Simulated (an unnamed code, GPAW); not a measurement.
**Accuracy in the optics of SnSeO (model structure)**

Aim: to see which settings the spectrum of SnSeO (model structure) depends on. The structure is a model built here, which may or may not match a known phase. The cell is first relaxed with the unnamed code.

Program: GPAW 26.7.0. Level of theory: DFT, revPBE, plane-wave PAW (GPAW data sets), scalar-relativistic, RPA, optical limit. Results are calculated unless marked as measured.

Most raw output is cut from this account.

## 1. The starting structure

The cell holds 3 atoms: 1 Sn, 1 Se and 1 O. Its edges and angles: a = 3.398 Å, b = 3.398 Å, c = 29.285 Å, α = 90.0°, β = 90.0°, γ = 120.0°. All S replaced by O in a single layer of SnSeS. Vacuum lies along c. The height across the vacuum is the one that the program set for its solve, not the one typed.

## 2. Relaxation

Spectra hang on bond lengths, so the cell is first brought to its minimum.

This step: DFT, revPBE, plane-wave PAW, default files, scalar-relativistic, relaxation (unnamed code).

The input, input.yaml:

```yaml
crystal:
  lattice:
    - [3.3976117298, 2.9e-09, 0.0]
    - [-1.6988058674, 2.9424180687, 0.0]
    - [0.0, 0.0, 19.0352208]
  atoms:
    - { symbol: Sn, position: [0.3333333333, 0.6666666667, 0.49653545] }
    - { symbol: Se, position: [0.0, 0.0, 0.57203853] }
    - { symbol: O, position: [0.6666666667, 0.3333333333, 0.42796147] }
  periodic: [true, true, false]
kpoints:
  mp_grid: { grid: [8, 8, 1] }
scf:
  occupations: { method: fermi_dirac, width: 0.05 }
hamiltonian:
  xc: revpbe
output:
  forces: true
  stress: true
relax:
  f_tol: 0.02
  max_steps: 50
  cell: {}
```

Started as:

```console
> dft run input.yaml --threads 1 --pin off --max-ram 4096MiB --backend cpu --events-out ev --progress --plain --runs-dir out
```

Elapsed: 50 s, on 1 thread of Arm Neoverse V1, shared host; peak memory 0.47 GiB.

With the open boundary the program solves in a cell lengthened to 29.3 Å along the normal; volumes below are of that cell.

Step by step:

| step | energy less that of the first step (eV) | largest force component (eV/Å) | volume (Å³) |
| --- | --- | --- | --- |
| 1 | 0.0000 | 7.2039 | 292.77 |
| 2 | -1.1238 | 0.4768 | 296.98 |
| 3 | -1.2326 | 0.4290 | 320.16 |
| 4 | -1.2420 | 0.1556 | 321.52 |
| 5 | -1.2431 | 0.0291 | 321.71 |
| 6 | -1.2432 | 0.0007 | 321.75 |
| 7* | -1.2578 | 0.0020 | 321.75 |
| 8 | -1.2577 | 0.0010 | 323.18 |
| 9* | -1.2581 | 0.0012 | 323.18 |

Relaxation steps marked * repeat the geometry before them on a plane-wave basis chosen anew for their cell, so energy and pressure can jump there.

Forces are held to the 6 operations that the run works with; a distortion that breaks them can't arise in this run.

| cell as run | before | after | change |
| --- | --- | --- | --- |
| a (Å) | 3.398 | 3.570 | +5.1 % |
| b (Å) | 3.398 | 3.570 | +5.1 % |

The atoms that moved most (Å, along periodic axes as changes of fractional coordinates times the final cell, across vacuum about the mean position):

| atom | dx | dy | dz | length |
| --- | --- | --- | --- | --- |
| Sn1 | 0.000 | 0.000 | -0.213 | 0.213 |
| O3 | 0.000 | 0.000 | 0.174 | 0.174 |
| Se2 | 0.000 | 0.000 | 0.039 | 0.039 |

The relaxed structure:

```xyz
3
Lattice="3.5697 0.0000 0.0000 -1.7849 3.0915 0.0000 0.0000 0.0000 29.2851" Properties=species:S:1:pos:R:3
Sn    0.0000    2.0610    9.2383
Se    0.0000    0.0000   10.9281
O     1.7849    1.0305    8.3205
```

The relaxation ends with a largest force component of 0.0012 eV/Å.

## 3. Ground state

The self-consistent density comes first; it also tells whether there is a gap, which decides the occupations and the need for a Drude term.

This step: DFT, revPBE, plane-wave PAW (GPAW data sets), scalar-relativistic, ground state (GPAW 26.7.0).

The cell differs from the one that the last finished run ended in (c 29.285 → 19.035 Å).

The input, gs.py:

```python
from ase import Atoms
from ase.dft.bandgap import bandgap
from gpaw import GPAW, PW, FermiDirac

atoms = Atoms(['Sn', 'Se', 'O'],
              cell=[[3.569701255028, 0.000000003059, 0.000000000000],
                    [-1.784850630163, 3.091451969246, 0.000000000000],
                    [0.000000000000, 0.000000000000, 19.035220800000]],
              scaled_positions=[[0.333333333333, 0.666666666667, 0.479724673700],
                                [1.000000000000, 0.000000000000, 0.568494436200],
                                [0.666666666667, 0.333333333333, 0.431505563800]],
              pbc=[True, True, False])
atoms.calc = GPAW(mode=PW(500), xc='revPBE', kpts={'size': (7, 7, 1), 'gamma': True},
                  occupations=FermiDirac(0.05), maxiter=150, txt='gs.txt')
print('energy (eV)', atoms.get_potential_energy())
print('Fermi level (eV)', atoms.calc.get_fermi_level())
print('valence electrons', atoms.calc.get_number_of_electrons())
print('gap (eV)', bandgap(atoms.calc, output=None)[0])
print('direct gap (eV)', bandgap(atoms.calc, direct=True, output=None)[0])
atoms.calc.write('gs.gpw')
```

Started as:

```console
> OMP_NUM_THREADS=1 python gs.py
```

This step gave:

| Property | Result |
| --- | --- |
| energy | -13.41 eV |
| Fermi energy | -2.210 eV |
| electrons | 26 |

There are states at the Fermi level within the smearing, so the occupations stay smeared and the carriers get a Drude term.

## 4. Bands for the response

The response needs many more empty bands than the density does.

This step: DFT, revPBE, plane-wave PAW (GPAW data sets), scalar-relativistic, bands at fixed density (GPAW 26.7.0).

The input, nscf.py:

```python
from ase.dft.bandgap import bandgap
from gpaw import GPAW, FermiDirac

calc = GPAW('gs.gpw').fixed_density(kpts={'size': (30, 30, 1), 'gamma': True}, nbands=55, convergence={'bands': 49},
                                    occupations=FermiDirac(0.05), txt='nscf.txt')
print('gap (eV)', bandgap(calc, output=None)[0])
print('direct gap (eV)', bandgap(calc, direct=True, output=None)[0])
print('top band over the Fermi level (eV)', min(calc.get_eigenvalues(kpt=k)[48] for k in range(len(calc.get_ibz_k_points()))) - calc.get_fermi_level())
calc.write('full.gpw', mode='all')
```

Started as:

```console
> OMP_NUM_THREADS=1 python nscf.py
```

## 5. Dielectric function, RPA

Local fields let the induced charge screen the field inside the cell, which as a rule lowers ε, most along directions where the density is uneven.

This step: DFT, revPBE, plane-wave PAW (GPAW data sets), scalar-relativistic, RPA, optical limit (GPAW 26.7.0).

The input, df.py:

```python
from gpaw.response.df import DielectricFunction

df = DielectricFunction('full.gpw', frequencies={'type': 'nonlinear', 'domega0': 0.03, 'omega2': 8},
                        ecut=50,
                        eta=0.05,
                        nbands=49,
                        truncation='2D',
                        rate=0.03,
                        txt='df.txt')
for direction in ['x', 'z']:
    df.get_polarizability(xc='RPA', direction=direction, filename=f'df_{direction}.csv')
```

Started as:

```console
> OMP_NUM_THREADS=1 python df.py
```

The absorbance of the free sheet, E ∥ x has structure finer than the step of the table below, so its rows give means over 0.5 eV, whole bins alone (the curve runs from 0.305 to 15.0 eV). Peaks (eV: height): 4.33: 14.4, 5.08: 16.4, 6.44: 14.2, 8.03: 8.68, 8.70: 8.30, 10.66: 9.40.

Sum at mesh points, not converged in k. Absorbance of the free sheet, E ∥ x against photon energy; means over each step:

photon energy (eV), absorbance of the free sheet, E ∥ x (%) and a bar:
```
      1.0        0.5 
      1.5        0.8 #
      2.0        1.5 ##
      2.5        1.9 ###
      3.0        3.0 ######
      3.5        2.8 #####
      4.0        7.1 ###############
      4.5       12.8 ###########################
      5.0       14.0 ##############################
      5.5       10.2 ######################
      6.0       10.0 #####################
      6.5       12.3 ##########################
      7.0       10.1 #####################
      7.5        8.6 ##################
      8.0        7.8 ################
      8.5        7.1 ###############
      9.0        7.7 ################
      9.5        6.0 ############
     10.0        6.0 ############
     10.5        8.1 #################
     11.0        6.0 ############
     11.5        4.8 ##########
     12.0        5.2 ##########
     12.5        4.2 ########
     13.0        4.1 ########
     13.5        4.3 ########
     14.0        4.3 ########
     14.5        3.8 #######
```

## 6. Broadening, 0.02 eV

The broadening is typed; it stands in for lifetimes and for the finite mesh, and it sets peak heights.

Edit df.py of step 5 so:

```diff
@@ -4,3 +4,3 @@
                         ecut=50,
-                        eta=0.05,
+                        eta=0.02,
                         nbands=49,
@@ -9,3 +9,3 @@
                         txt='df.txt')
-for direction in ['x', 'z']:
+for direction in ['x']:
     df.get_polarizability(xc='RPA', direction=direction, filename=f'df_{direction}.csv')
```

Started as:

```console
> OMP_NUM_THREADS=1 python df.py
```

The absorbance of the free sheet has structure finer than the step of the table below, so its rows give means over 0.5 eV, whole bins alone (the curve runs from 0.305 to 15.0 eV). Peaks (eV: height): base run 4.33: 14.4, 5.08: 16.4, 6.44: 14.2, 8.03: 8.68, 8.70: 8.30, 10.66: 9.40; broadening, 0.02 eV 4.33: 15.9, 4.70: 13.5, 5.12: 18.1, 5.42: 14.0, 5.87: 11.7, 6.44: 16.0, 7.10: 11.4.

The runs together. The absorbance of the free sheet by photon energy; means over each step:

| photon energy (eV) | base run (%) | broadening, 0.02 eV (%) |
| --- | --- | --- |
| 1.0 | 0.521 | 0.489 |
| 1.5 | 0.816 | 0.787 |
| 2.0 | 1.47 | 1.48 |
| 2.5 | 1.89 | 1.89 |
| 3.0 | 3.00 | 3.04 |
| 3.5 | 2.76 | 2.56 |
| 4.0 | 7.11 | 7.02 |
| 4.5 | 12.8 | 13.1 |
| 5.0 | 14.0 | 14.2 |
| 5.5 | 10.2 | 10.0 |
| 6.0 | 9.99 | 9.91 |
| 6.5 | 12.3 | 12.6 |
| 7.0 | 10.1 | 10.0 |
| 7.5 | 8.56 | 8.50 |
| 8.0 | 7.75 | 7.74 |
| 8.5 | 7.07 | 6.97 |
| 9.0 | 7.70 | 7.75 |
| 9.5 | 6.03 | 5.94 |
| 10.0 | 5.98 | 5.91 |
| 10.5 | 8.12 | 8.35 |
| 11.0 | 6.02 | 5.88 |
| 11.5 | 4.84 | 4.76 |
| 12.0 | 5.22 | 5.27 |
| 12.5 | 4.18 | 4.10 |
| 13.0 | 4.11 | 4.07 |
| 13.5 | 4.32 | 4.31 |
| 14.0 | 4.33 | 4.36 |
| 14.5 | 3.77 | 3.77 |

## 7. Local-field cutoff, 100 eV

Local fields come from the short-wavelength part of the response; the cutoff sets how many plane waves describe it.

The input, df.py:

```python
from gpaw.response.df import DielectricFunction

df = DielectricFunction('full.gpw', frequencies={'type': 'nonlinear', 'domega0': 0.03, 'omega2': 8},
                        ecut=100,
                        eta=0.05,
                        nbands=49,
                        truncation='2D',
                        rate=0.03,
                        txt='df.txt')
for direction in ['z']:
    df.get_polarizability(xc='RPA', direction=direction, filename=f'df_{direction}.csv')
```

Started as:

```console
> OMP_NUM_THREADS=1 python df.py
```

The Im polarisability per area has structure finer than the step of the table below, so its rows give means over 0.25 eV, whole bins alone (the curve runs from 0.305 to 15.0 eV). Peaks (eV: height): base run 10.808: 0.132, 14.311: 0.280; local-field cutoff, 100 eV 10.881: 0.133, 14.402: 0.276.

The runs together. Im polarisability per area against photon energy; means over each step:

| photon energy (eV) | base run (Å) | local-field cutoff, 100 eV (Å) |
| --- | --- | --- |
| 0.50 | 0.00100 | 0.00106 |
| 0.75 | 6.8e-4 | 7.1e-4 |
| 1.00 | 6.1e-4 | 6.3e-4 |
| 1.25 | 6.4e-4 | 6.4e-4 |
| 1.50 | 7.9e-4 | 7.8e-4 |
| 1.75 | 9.5e-4 | 9.0e-4 |
| 2.00 | 0.00200 | 0.00181 |
| 2.25 | 0.00717 | 0.00623 |
| 2.50 | 0.0113 | 0.00991 |
| 2.75 | 0.0140 | 0.0122 |
| 3.00 | 0.0204 | 0.0173 |
| 3.25 | 0.0321 | 0.0305 |
| 3.50 | 0.0114 | 0.0126 |
| 3.75 | 0.00745 | 0.00745 |
| 4.00 | 0.0143 | 0.0141 |
| 4.25 | 0.0120 | 0.0117 |
| 4.50 | 0.0115 | 0.0113 |
| 4.75 | 0.0113 | 0.0113 |
| 5.00 | 0.0141 | 0.0141 |
| 5.25 | 0.0179 | 0.0176 |
| 5.50 | 0.0268 | 0.0248 |
| 5.75 | 0.0380 | 0.0350 |
| 6.00 | 0.0443 | 0.0435 |
| 6.25 | 0.0349 | 0.0357 |
| 6.50 | 0.0318 | 0.0320 |
| 6.75 | 0.0326 | 0.0331 |
| 7.00 | 0.0451 | 0.0455 |
| 7.25 | 0.0508 | 0.0510 |
| 7.50 | 0.0529 | 0.0518 |
| 7.75 | 0.0596 | 0.0592 |
| 8.00 | 0.0606 | 0.0605 |
| 8.25 | 0.0786 | 0.0772 |
| 8.50 | 0.0975 | 0.0962 |
| 8.75 | 0.101 | 0.100 |
| 9.00 | 0.0989 | 0.0993 |
| 9.25 | 0.0872 | 0.0876 |
| 9.50 | 0.0905 | 0.0911 |
| 9.75 | 0.0993 | 0.0989 |
| 10.00 | 0.109 | 0.107 |
| 10.25 | 0.122 | 0.120 |
| 10.50 | 0.120 | 0.120 |
| 10.75 | 0.129 | 0.129 |
| 11.00 | 0.125 | 0.126 |
| 11.25 | 0.124 | 0.126 |
| 11.50 | 0.113 | 0.115 |
| 11.75 | 0.112 | 0.114 |
| 12.00 | 0.120 | 0.123 |
| 12.25 | 0.110 | 0.112 |
| 12.50 | 0.100 | 0.101 |
| 12.75 | 0.109 | 0.109 |
| 13.00 | 0.166 | 0.165 |
| 13.25 | 0.170 | 0.169 |
| 13.50 | 0.178 | 0.175 |
| 13.75 | 0.206 | 0.204 |
| 14.00 | 0.217 | 0.215 |
| 14.25 | 0.259 | 0.255 |
| 14.50 | 0.257 | 0.254 |
| 14.75 | 0.225 | 0.225 |

## 8. Carrier damping, 0.4 eV

The carriers' scattering rate is a typed number in the Drude term.

The input, df.py:

```python
from gpaw.response.df import DielectricFunction

df = DielectricFunction('full.gpw', frequencies={'type': 'nonlinear', 'domega0': 0.03, 'omega2': 8},
                        ecut=50,
                        eta=0.05,
                        nbands=49,
                        truncation='2D',
                        rate=0.4,
                        txt='df.txt')
for direction in ['x']:
    df.get_polarizability(xc='RPA', direction=direction, filename=f'df_{direction}.csv')
```

Started as:

```console
> OMP_NUM_THREADS=1 python df.py
```

The runs together. Absorbance of the free sheet against photon energy; read off at these points:

| photon energy (eV) | base run (%) | carrier damping, 0.4 eV (%) |
| --- | --- | --- |
| 0.500 | 1.20 | - |
| 0.750 | 0.514 | - |
| 1.000 | 0.438 | - |
| 1.250 | 0.391 | 0.509 |
| 1.500 | 0.565 | 0.652 |
| 1.750 | 2.01 | 2.07 |
| 2.000 | 1.41 | 1.46 |
| 2.250 | 0.891 | 0.933 |
| 2.500 | 1.99 | 2.03 |
| 2.750 | 2.52 | 2.55 |
| 3.000 | 3.22 | 3.24 |
| 3.250 | 2.63 | 2.65 |
| 3.500 | 2.66 | 2.68 |
| 3.750 | 4.06 | 4.07 |
| 4.000 | 6.29 | 6.30 |
| 4.250 | 13.4 | 13.4 |
| 4.334 | 14.4 | 14.4 |
| 4.500 | 13.7 | 13.7 |
| 4.700 | 11.8 | 11.8 |
| 4.750 | 11.1 | 11.1 |
| 5.000 | 15.5 | 15.5 |
| 5.077 | 16.4 | 16.4 |
| 5.250 | 12.8 | 12.8 |
| 5.500 | 8.94 | 8.94 |
| 5.750 | 8.99 | 9.00 |
| 6.000 | 9.67 | 9.67 |
| 6.250 | 11.3 | 11.3 |
| 6.441 | 14.2 | 14.2 |
| 6.500 | 12.9 | 12.9 |
| 6.750 | 10.3 | 10.3 |
| 7.000 | 10.1 | 10.1 |
| 7.097 | 10.9 | 10.9 |
| 7.250 | 9.48 | 9.48 |
| 7.500 | 9.06 | 9.07 |
| 7.750 | 6.67 | 6.67 |
| 8.000 | 8.42 | 8.43 |
| 8.250 | 6.79 | 6.80 |
| 8.500 | 7.01 | 7.01 |
| 8.750 | 7.95 | 7.95 |
| 9.000 | 8.01 | 8.01 |
| 9.250 | 6.71 | 6.72 |
| 9.500 | 6.14 | 6.14 |
| 9.750 | 5.27 | 5.27 |
| 10.000 | 6.09 | 6.10 |
| 10.250 | 6.73 | 6.73 |
| 10.500 | 8.68 | 8.68 |
| 10.750 | 8.01 | 8.01 |
| 11.000 | 6.16 | 6.17 |
| 11.250 | 5.20 | 5.20 |
| 11.500 | 4.84 | 4.85 |
| 11.750 | 4.67 | 4.67 |
| 12.000 | 5.60 | 5.61 |
| 12.250 | 4.80 | 4.80 |
| 12.500 | 4.36 | 4.37 |
| 12.750 | 3.66 | 3.66 |
| 13.000 | 4.08 | 4.08 |
| 13.250 | 4.65 | 4.65 |
| 13.500 | 4.41 | 4.41 |
| 13.750 | 3.86 | 3.86 |
| 14.000 | 4.68 | 4.68 |
| 14.250 | 3.96 | 3.96 |
| 14.500 | 3.73 | 3.73 |
| 14.750 | 3.64 | 3.64 |

## 9. Results

**Reading.** The carriers' damping of 0.03 eV is typed, not computed; it shapes the response at the lowest energies. Spin-orbit coupling is left out although heavy atoms are present. GPAW gives the polarisability directly, with the Coulomb interaction cut off across the sheet. In this version of GPAW the matrix elements of the optical limit are incomplete, which can lower ε − 1 by up to a tenth where first-row anions or d states rule, and shift it by more in d metals. GPAW's carrier term has the form −ωp²/(ω + i·rate)², which damps like twice the rate and fails at low energy, so the curves leave the lowest energies out. In the base run the sum runs over mesh points 0.07 Å⁻¹ apart with no interpolation, so peaks are partly noise of the mesh, and the Drude plasma energy, a sum over the Fermi surface, isn't converged.

[Machine, clock and banner lines and Python warnings are left out of the logs.]

[Logs are printed without paths, hosts, clocks, repeated set-up lines and the standing remarks that a program may print on its own settings, such as how far it seeks lower states.]

[Hosts, paths, dates, database ids (printed as entryN), source tags and the programs' standing remarks are cut or masked in the printed files.]
